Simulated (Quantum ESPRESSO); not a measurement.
# LiH (Fm-3m): what a setting does to the phonons, part 3 of 8

Which settings are enough for the phonons of LiH (Fm-3m)?

Quantum ESPRESSO 7.5; DFT LDA, scalar-relativistic, plane waves, PseudoDojo norm-conserving pseudopotentials.

So far. Step 6 (Modes with the sum rule): The rule moves no optical mode by more than 0.1 cm⁻¹. Step 7 (Modes along a direction of q (1 0 0)): The field moves one mode, from 648 to 1099 cm⁻¹; the others stay. The relaxed cell has a = 3.909 Å (conventional setting).

The database entry behind the starting cell differs from later determinations by our own check (the deuteride, about 0.2 % short), so it need not match the best structure at ambient conditions.

## Step 11: Zone-centre response, cutoff 37 Ry

It starts from a fresh copy of the ground state of step 10.

ph.in reads:

```
phonons
&inputph
   prefix = 'x'
   outdir = './tmp'
   fildyn = 's.dyn'
   tr2_ph = 1.0d-18
   epsil = .true.
/
0.000000000000 0.000000000000 0.000000000000
```

Launch:

```console
> OMP_NUM_THREADS=1 mpirun -n 4 ph.x -nk 4 -in ph.in > ph.out
```

The program printed:

```text
[banners, grids, parts of the stress and lines that vanish by symmetry left out]
[banner, memory and clock lines left out]
Program PHONON v.7.5

[...]
Exchange-correlation= PW
                           (   1   4   0   0   0   0   0)
[...]
kinetic-energy cut-off    =      37.0000  Ry
     charge density cut-off    =     148.0000  Ry
     convergence threshold     =      1.0E-18
[...]
Exchange-correlation= PW
                           (   1   4   0   0   0   0   0)
[...]
q = (   0.0000000   0.0000000   0.0000000 )
     49 Sym.Ops. (with q -> -q+G )
     G cutoff =  102.2979  (   3119 G-vectors)     FFT grid: ( 24, 24, 24)
     number of k points=    72
[...]
Mode symmetry, O_h (m-3m)  point group:
[...]
Dielectric constant
[...]
End of electric fields calculation
          Dielectric constant in cartesian axis
          (       5.052071748       0.000000000       0.000000000 )
[...]
Ey  (        0.00000        1.05454        0.00000 )
      Ez  (       -0.00000        0.00000        1.05454 )
           atom    2  H     Mean Z*:       -1.02506
      Ex  (       -1.02506       -0.00000        0.00000 )
      Ey  (       -0.00000       -1.02506       -0.00000 )
      Ez  (        0.00000       -0.00000       -1.02506 )
          Effective charges Sum: Mean:        0.02949
[...]
Effective charges (d Force / dE) in cartesian axis with asr applied:
           atom    1  Li    Mean Z*:        1.03980
[...]
atom    2  H     Mean Z*:       -1.03980
[...]
q = (    0.000000000   0.000000000   0.000000000 )
[...]
freq (    1) =       0.030818 [THz] =       1.027965 [cm-1]
     freq (    2) =       0.030818 [THz] =       1.027965 [cm-1]
     freq (    3) =       0.030818 [THz] =       1.027965 [cm-1]
     freq (    4) =      18.821766 [THz] =     627.826541 [cm-1]
     freq (    5) =      18.821766 [THz] =     627.826541 [cm-1]
     freq (    6) =      18.821766 [THz] =     627.826541 [cm-1]
[...]
Mode symmetry, O_h (m-3m)  point group:
     freq (   1-   3) =          1.0  [cm-1]   --> T_1u G_15  G_4- I
     freq (   4-   6) =        627.8  [cm-1]   --> T_1u G_15  G_4- I
```

Wall time 6.7 s (4 MPI ranks of Arm Neoverse V1, shared host).

## Step 12: Self-consistent run for the response, cutoff 48 Ry

scf.in reads:

```
&control
   calculation = 'scf'
   prefix = 'x'
   outdir = './tmp'
   pseudo_dir = './pseudo'
   tprnfor = .true.
   tstress = .true.
/
&system
   ibrav = 0
   nat = 2
   ntyp = 2
   ecutwfc = 48.0
   occupations = 'fixed'
   nbnd = 4
/
&electrons
   conv_thr = 1.0d-12
   mixing_beta = 0.7
   electron_maxstep = 100
/
ATOMIC_SPECIES
 Li      6.9400  Li.upf
 H       1.0080  H.upf
CELL_PARAMETERS angstrom
    -1.954647871    0.000000000    1.954647871
     0.000000000    1.954647871    1.954647871
    -1.954647871    1.954647871    0.000000000
ATOMIC_POSITIONS crystal
 Li     0.000000000   0.000000000   0.000000000
 H      0.500000000   0.500000000   0.500000000
K_POINTS automatic
 12 12 12 0 0 0
```

Launch:

```console
> OMP_NUM_THREADS=1 mpirun -n 4 pw.x -nk 4 -in scf.in > scf.out
```

The program printed:

```text
[banners, grids, parts of the stress and lines that vanish by symmetry left out]
[banner, memory and clock lines left out]
Program PWSCF v.7.5

[...]
kinetic-energy cutoff     =      48.0000  Ry
     charge density cutoff     =     192.0000  Ry
     scf convergence threshold =      1.0E-12
[...]
Exchange-correlation= SLA  PW   NOGX NOGC
                           (   1   4   0   0   0   0   0)
[...]
48 Sym. Ops., with inversion, found
[...]
number of k points=    72
[...]
End of self-consistent calculation
[...]
highest occupied, lowest unoccupied level (ev):     1.0484    3.5853
!    total energy              =     -15.43432516 Ry
[...]
convergence has been achieved in   7 iterations
[...]
atom    1 type  1   force =     0.00000000    0.00000000   -0.00000000
     atom    2 type  2   force =    -0.00000000   -0.00000000    0.00000000
     Total force =     0.000000     Total SCF correction =     0.000000
[...]
total   stress  (Ry/bohr**3)                   (kbar)     P=     -136.88
[...]
XML data file, charge density, pseudopotentials, collected wavefunctions
```

The job ended after 1.2 s (4 MPI ranks).

## Step 13: Zone-centre response, cutoff 48 Ry

It starts from a fresh copy of the ground state of step 12.

ph.in is that of step 11.

Launch:

```console
> OMP_NUM_THREADS=1 mpirun -n 4 ph.x -nk 4 -in ph.in > ph.out
```

The program printed:

```text
[banners, grids, parts of the stress and lines that vanish by symmetry left out]
[banner, memory and clock lines left out]
Program PHONON v.7.5

[...]
Exchange-correlation= PW
                           (   1   4   0   0   0   0   0)
[...]
kinetic-energy cut-off    =      48.0000  Ry
     charge density cut-off    =     192.0000  Ry
     convergence threshold     =      1.0E-18
[...]
Exchange-correlation= PW
                           (   1   4   0   0   0   0   0)
[...]
q = (   0.0000000   0.0000000   0.0000000 )
     49 Sym.Ops. (with q -> -q+G )
     G cutoff =  132.7108  (   4573 G-vectors)     FFT grid: ( 24, 24, 24)
     number of k points=    72
[...]
Mode symmetry, O_h (m-3m)  point group:
[...]
Dielectric constant
[...]
End of electric fields calculation
          Dielectric constant in cartesian axis
          (       5.018872638       0.000000000      -0.000000000 )
[...]
Ey  (       -0.00000        1.03531        0.00000 )
      Ez  (       -0.00000        0.00000        1.03531 )
           atom    2  H     Mean Z*:       -1.02756
      Ex  (       -1.02756        0.00000       -0.00000 )
      Ey  (       -0.00000       -1.02756        0.00000 )
      Ez  (       -0.00000        0.00000       -1.02756 )
          Effective charges Sum: Mean:        0.00775
[...]
Effective charges (d Force / dE) in cartesian axis with asr applied:
           atom    1  Li    Mean Z*:        1.03144
[...]
atom    2  H     Mean Z*:       -1.03144
[...]
q = (    0.000000000   0.000000000   0.000000000 )
[...]
freq (    1) =      -0.049072 [THz] =      -1.636880 [cm-1]
     freq (    2) =      -0.049072 [THz] =      -1.636880 [cm-1]
     freq (    3) =      -0.049072 [THz] =      -1.636880 [cm-1]
     freq (    4) =      19.768490 [THz] =     659.405863 [cm-1]
     freq (    5) =      19.768490 [THz] =     659.405863 [cm-1]
     freq (    6) =      19.768490 [THz] =     659.405863 [cm-1]
[...]
Mode symmetry, O_h (m-3m)  point group:
     freq (   1-   3) =         -1.6  [cm-1]   --> T_1u G_15  G_4- I
     freq (   4-   6) =        659.4  [cm-1]   --> T_1u G_15  G_4- I
```

It took 7.2 s on 4 MPI ranks.

## Step 14: Self-consistent run for the response, cutoff 59 Ry

Edit scf.in of step 12 so:

```diff
@@ -12,3 +12,3 @@
    ntyp = 2
-   ecutwfc = 48.0
+   ecutwfc = 59.0
    occupations = 'fixed'
```

Launch:

```console
> OMP_NUM_THREADS=1 mpirun -n 4 pw.x -nk 4 -in scf.in > scf.out
```

The program printed:

```text
[banners, grids, parts of the stress and lines that vanish by symmetry left out]
[banner, memory and clock lines left out]
Program PWSCF v.7.5

[...]
kinetic-energy cutoff     =      59.0000  Ry
     charge density cutoff     =     236.0000  Ry
     scf convergence threshold =      1.0E-12
[...]
Exchange-correlation= SLA  PW   NOGX NOGC
                           (   1   4   0   0   0   0   0)
[...]
48 Sym. Ops., with inversion, found
[...]
number of k points=    72
[...]
End of self-consistent calculation
[...]
highest occupied, lowest unoccupied level (ev):     1.0427    3.5852
!    total energy              =     -15.44851143 Ry
[...]
convergence has been achieved in   8 iterations
[...]
atom    1 type  1   force =     0.00000000    0.00000000    0.00000000
     atom    2 type  2   force =     0.00000000    0.00000000   -0.00000000
     Total force =     0.000000     Total SCF correction =     0.000000
[...]
total   stress  (Ry/bohr**3)                   (kbar)     P=      -21.34
[...]
XML data file, charge density, pseudopotentials, collected wavefunctions
```

It took 1.3 s on 4 MPI ranks.

## Step 15: Zone-centre response, cutoff 59 Ry

It starts from a fresh copy of the ground state of step 14.

ph.in is that of step 13.

Launch:

```console
> OMP_NUM_THREADS=1 mpirun -n 4 ph.x -nk 4 -in ph.in > ph.out
```

The program printed:

```text
[banners, grids, parts of the stress and lines that vanish by symmetry left out]
[banner, memory and clock lines left out]
Program PHONON v.7.5

[...]
Exchange-correlation= PW
                           (   1   4   0   0   0   0   0)
[...]
kinetic-energy cut-off    =      59.0000  Ry
     charge density cut-off    =     236.0000  Ry
     convergence threshold     =      1.0E-18
[...]
Exchange-correlation= PW
                           (   1   4   0   0   0   0   0)
[...]
q = (   0.0000000   0.0000000   0.0000000 )
     49 Sym.Ops. (with q -> -q+G )
     G cutoff =  163.1237  (   6183 G-vectors)     FFT grid: ( 25, 25, 25)
     number of k points=    72
[...]
Mode symmetry, O_h (m-3m)  point group:
[...]
Dielectric constant
[...]
End of electric fields calculation
          Dielectric constant in cartesian axis
          (       5.011467678       0.000000000       0.000000000 )
[...]
Ey  (        0.00000        1.02836        0.00000 )
      Ez  (        0.00000       -0.00000        1.02836 )
           atom    2  H     Mean Z*:       -1.02736
      Ex  (       -1.02736       -0.00000        0.00000 )
      Ey  (        0.00000       -1.02736        0.00000 )
      Ez  (        0.00000       -0.00000       -1.02736 )
          Effective charges Sum: Mean:        0.00100
[...]
Effective charges (d Force / dE) in cartesian axis with asr applied:
           atom    1  Li    Mean Z*:        1.02786
[...]
atom    2  H     Mean Z*:       -1.02786
[...]
q = (    0.000000000   0.000000000   0.000000000 )
[...]
freq (    1) =       0.027081 [THz] =       0.903333 [cm-1]
     freq (    2) =       0.027081 [THz] =       0.903333 [cm-1]
     freq (    3) =       0.027081 [THz] =       0.903333 [cm-1]
     freq (    4) =      19.311702 [THz] =     644.169044 [cm-1]
     freq (    5) =      19.311702 [THz] =     644.169044 [cm-1]
     freq (    6) =      19.311702 [THz] =     644.169044 [cm-1]
[...]
Mode symmetry, O_h (m-3m)  point group:
     freq (   1-   3) =          0.9  [cm-1]   --> T_1u G_15  G_4- I
     freq (   4-   6) =        644.2  [cm-1]   --> T_1u G_15  G_4- I
```

Wall time 7.1 s (4 MPI ranks).

The highest optical mode without the LO-TO term lies at 644.2 cm⁻¹, -15.2 from the run before.

## Step 16: Zone-centre response, cutoff 74 Ry

It starts from a fresh copy of the ground state of step 4.

ph.in is that of step 15.

The program printed:

```text
[banners, grids, parts of the stress and lines that vanish by symmetry left out]
[banner, memory and clock lines left out]
Program PHONON v.7.5

[...]
Exchange-correlation= PW
                           (   1   4   0   0   0   0   0)
[...]
kinetic-energy cut-off    =      74.0000  Ry
     charge density cut-off    =     296.0000  Ry
     convergence threshold     =      1.0E-18
[...]
Exchange-correlation= PW
                           (   1   4   0   0   0   0   0)
[...]
q = (   0.0000000   0.0000000   0.0000000 )
     49 Sym.Ops. (with q -> -q+G )
     G cutoff =  204.5958  (   8657 G-vectors)     FFT grid: ( 30, 30, 30)
     number of k points=    72
[...]
Mode symmetry, O_h (m-3m)  point group:
[...]
Dielectric constant
[...]
End of electric fields calculation
          Dielectric constant in cartesian axis
          (       5.009671489       0.000000000      -0.000000000 )
[...]
Ey  (       -0.00000        1.02671        0.00000 )
      Ez  (       -0.00000        0.00000        1.02671 )
           atom    2  H     Mean Z*:       -1.02746
      Ex  (       -1.02746        0.00000        0.00000 )
      Ey  (        0.00000       -1.02746       -0.00000 )
      Ez  (        0.00000       -0.00000       -1.02746 )
          Effective charges Sum: Mean:       -0.00075
[...]
Effective charges (d Force / dE) in cartesian axis with asr applied:
           atom    1  Li    Mean Z*:        1.02709
[...]
atom    2  H     Mean Z*:       -1.02709
[...]
q = (    0.000000000   0.000000000   0.000000000 )
[...]
freq (    1) =       0.032737 [THz] =       1.091984 [cm-1]
     freq (    2) =       0.032737 [THz] =       1.091984 [cm-1]
     freq (    3) =       0.032737 [THz] =       1.091984 [cm-1]
     freq (    4) =      19.411655 [THz] =     647.503105 [cm-1]
     freq (    5) =      19.411655 [THz] =     647.503105 [cm-1]
     freq (    6) =      19.411655 [THz] =     647.503105 [cm-1]
[...]
Mode symmetry, O_h (m-3m)  point group:
     freq (   1-   3) =          1.1  [cm-1]   --> T_1u G_15  G_4- I
     freq (   4-   6) =        647.5  [cm-1]   --> T_1u G_15  G_4- I
```

Wall time 13 s (4 MPI ranks).

The highest optical mode without the LO-TO term lies at 647.5 cm⁻¹, +3.3 from the run before.

## Step 17: Ground state, cutoff 92 Ry

Edit scf.in of step 14 so:

```diff
@@ -12,3 +12,3 @@
    ntyp = 2
-   ecutwfc = 59.0
+   ecutwfc = 92.0
    occupations = 'fixed'
```

Launch:

```console
> OMP_NUM_THREADS=1 mpirun -n 4 pw.x -nk 4 -in scf.in > scf.out
```

The program printed:

```text
[banners, grids, parts of the stress and lines that vanish by symmetry left out]
[banner, memory and clock lines left out]
Program PWSCF v.7.5

[...]
kinetic-energy cutoff     =      92.0000  Ry
     charge density cutoff     =     368.0000  Ry
     scf convergence threshold =      1.0E-12
[...]
Exchange-correlation= SLA  PW   NOGX NOGC
                           (   1   4   0   0   0   0   0)
[...]
48 Sym. Ops., with inversion, found
[...]
number of k points=    72
[...]
End of self-consistent calculation
[...]
highest occupied, lowest unoccupied level (ev):     1.0406    3.5849
!    total energy              =     -15.45009199 Ry
[...]
convergence has been achieved in   8 iterations
[...]
atom    1 type  1   force =     0.00000000   -0.00000000    0.00000000
     atom    2 type  2   force =     0.00000000    0.00000000    0.00000000
     Total force =     0.000000     Total SCF correction =     0.000000
[...]
total   stress  (Ry/bohr**3)                   (kbar)     P=       -0.03
[...]
XML data file, charge density, pseudopotentials, collected wavefunctions
```

The job ended after 1.8 s (4 MPI ranks).

## Step 18: Zone-centre response, cutoff 92 Ry

It starts from a fresh copy of the ground state of step 17.

ph.in is that of step 16.

Launch:

```console
> OMP_NUM_THREADS=1 mpirun -n 4 ph.x -nk 4 -in ph.in > ph.out
```

The program printed:

```text
[banners, grids, parts of the stress and lines that vanish by symmetry left out]
[banner, memory and clock lines left out]
Program PHONON v.7.5

[...]
Exchange-correlation= PW
                           (   1   4   0   0   0   0   0)
[...]
kinetic-energy cut-off    =      92.0000  Ry
     charge density cut-off    =     368.0000  Ry
     convergence threshold     =      1.0E-18
[...]
Exchange-correlation= PW
                           (   1   4   0   0   0   0   0)
[...]
q = (   0.0000000   0.0000000   0.0000000 )
     49 Sym.Ops. (with q -> -q+G )
     G cutoff =  254.3624  (  12039 G-vectors)     FFT grid: ( 32, 32, 32)
     number of k points=    72
[...]
Mode symmetry, O_h (m-3m)  point group:
[...]
Dielectric constant
[...]
End of electric fields calculation
          Dielectric constant in cartesian axis
          (       5.009660381      -0.000000000      -0.000000000 )
[...]
Ey  (        0.00000        1.02661       -0.00000 )
      Ez  (        0.00000       -0.00000        1.02661 )
           atom    2  H     Mean Z*:       -1.02747
      Ex  (       -1.02747       -0.00000        0.00000 )
      Ey  (       -0.00000       -1.02747       -0.00000 )
      Ez  (        0.00000       -0.00000       -1.02747 )
          Effective charges Sum: Mean:       -0.00086
[...]
Effective charges (d Force / dE) in cartesian axis with asr applied:
           atom    1  Li    Mean Z*:        1.02704
[...]
atom    2  H     Mean Z*:       -1.02704
[...]
q = (    0.000000000   0.000000000   0.000000000 )
[...]
freq (    1) =       0.032549 [THz] =       1.085718 [cm-1]
     freq (    2) =       0.032549 [THz] =       1.085718 [cm-1]
     freq (    3) =       0.032549 [THz] =       1.085718 [cm-1]
     freq (    4) =      19.405897 [THz] =     647.311062 [cm-1]
     freq (    5) =      19.405897 [THz] =     647.311062 [cm-1]
     freq (    6) =      19.405897 [THz] =     647.311062 [cm-1]
[...]
Mode symmetry, O_h (m-3m)  point group:
     freq (   1-   3) =          1.1  [cm-1]   --> T_1u G_15  G_4- I
     freq (   4-   6) =        647.3  [cm-1]   --> T_1u G_15  G_4- I
```

Elapsed: 12 s, on 4 MPI ranks; 46 s of CPU time.

The highest optical mode without the LO-TO term lies at 647.3 cm⁻¹, -0.2 from the run before.

## Step 19: The series together: ecutwfc

No sum rule. Series, by row:

| ecutwfc (Ry) | mode 1 (cm⁻¹) | mode 2 (cm⁻¹) | mode 3 (cm⁻¹) | mode 4 (cm⁻¹) | mode 5 (cm⁻¹) | mode 6 (cm⁻¹) | mean ε∞ | pressure (GPa) | CPU time (s) |
| --- | --- | --- | --- | --- | --- | --- | --- | --- | --- |
| 26 | -0.94 | -0.94 | -0.94 | 753.4 | 753.4 | 753.4 | 5.181 | -152 | 19.5 |
| 37 | 1.03 | 1.03 | 1.03 | 627.8 | 627.8 | 627.8 | 5.052 | -55.6 | 31 |
| 48 | -1.64 | -1.64 | -1.64 | 659.4 | 659.4 | 659.4 | 5.019 | -13.69 | 33.2 |
| 59 | 0.9 | 0.9 | 0.9 | 644.2 | 644.2 | 644.2 | 5.011 | -2.13 | 33.2 |
| 74 | 1.09 | 1.09 | 1.09 | 647.5 | 647.5 | 647.5 | 5.01 | -0.04 | 59 |
| 92 | 1.09 | 1.09 | 1.09 | 647.3 | 647.3 | 647.3 | 5.01 | 0 | 52.9 |

Shifts of the modes along the series. The frequency less that of the tightest run, optical mode 1 by ecutwfc:

| ecutwfc (Ry) | frequency less that of the tightest run, optical mode 1 (cm⁻¹) |
| --- | --- |
| 26.0 | 106 |
| 37.0 | -19.5 |
| 48.0 | 12.1 |
| 59.0 | -3.14 |
| 74.0 | 0.19 |
| 92.0 | 0 |

The loosest runs are far off; in its optical modes the run next to the reference lies 0.19 cm⁻¹ from it.

## Step 20: Ground state, k mesh 2×2×2

Edit scf.in of step 17 so:

```diff
@@ -12,3 +12,3 @@
    ntyp = 2
-   ecutwfc = 92.0
+   ecutwfc = 74.0
    occupations = 'fixed'
@@ -32,2 +32,2 @@
 K_POINTS automatic
- 12 12 12 0 0 0
+ 2 2 2 0 0 0
```

Launch:

```console
> OMP_NUM_THREADS=1 mpirun -n 4 pw.x -nk 2 -in scf.in > scf.out
```

The program printed:

```text
[banners, grids, parts of the stress and lines that vanish by symmetry left out]
[banner, memory and clock lines left out]
Program PWSCF v.7.5

[...]
kinetic-energy cutoff     =      74.0000  Ry
     charge density cutoff     =     296.0000  Ry
     scf convergence threshold =      1.0E-12
[...]
Exchange-correlation= SLA  PW   NOGX NOGC
                           (   1   4   0   0   0   0   0)
[...]
48 Sym. Ops., with inversion, found
[...]
number of k points=     3
[...]
End of self-consistent calculation
[...]
highest occupied, lowest unoccupied level (ev):     1.4310    3.6673
!    total energy              =     -15.38886692 Ry
[...]
convergence has been achieved in   8 iterations
[...]
atom    1 type  1   force =    -0.00000000   -0.00000000    0.00000000
     atom    2 type  2   force =     0.00000000    0.00000000    0.00000000
     Total force =     0.000000     Total SCF correction =     0.000000
[...]
total   stress  (Ry/bohr**3)                   (kbar)     P=       87.17
[...]
XML data file, charge density, pseudopotentials, collected wavefunctions
```

Wall time 0.77 s (4 MPI ranks).

[end of part 3 of 8]

[Host names and launcher messages were left out of these logs when they were recorded.]

[Logs are printed without paths, hosts, clocks, repeated set-up lines and the standing remarks that a program may print on its own settings, such as how far it seeks lower states.]

[Hosts, paths, dates, database ids (printed as entryN), source tags and the programs' standing remarks are cut or masked in the printed files.]
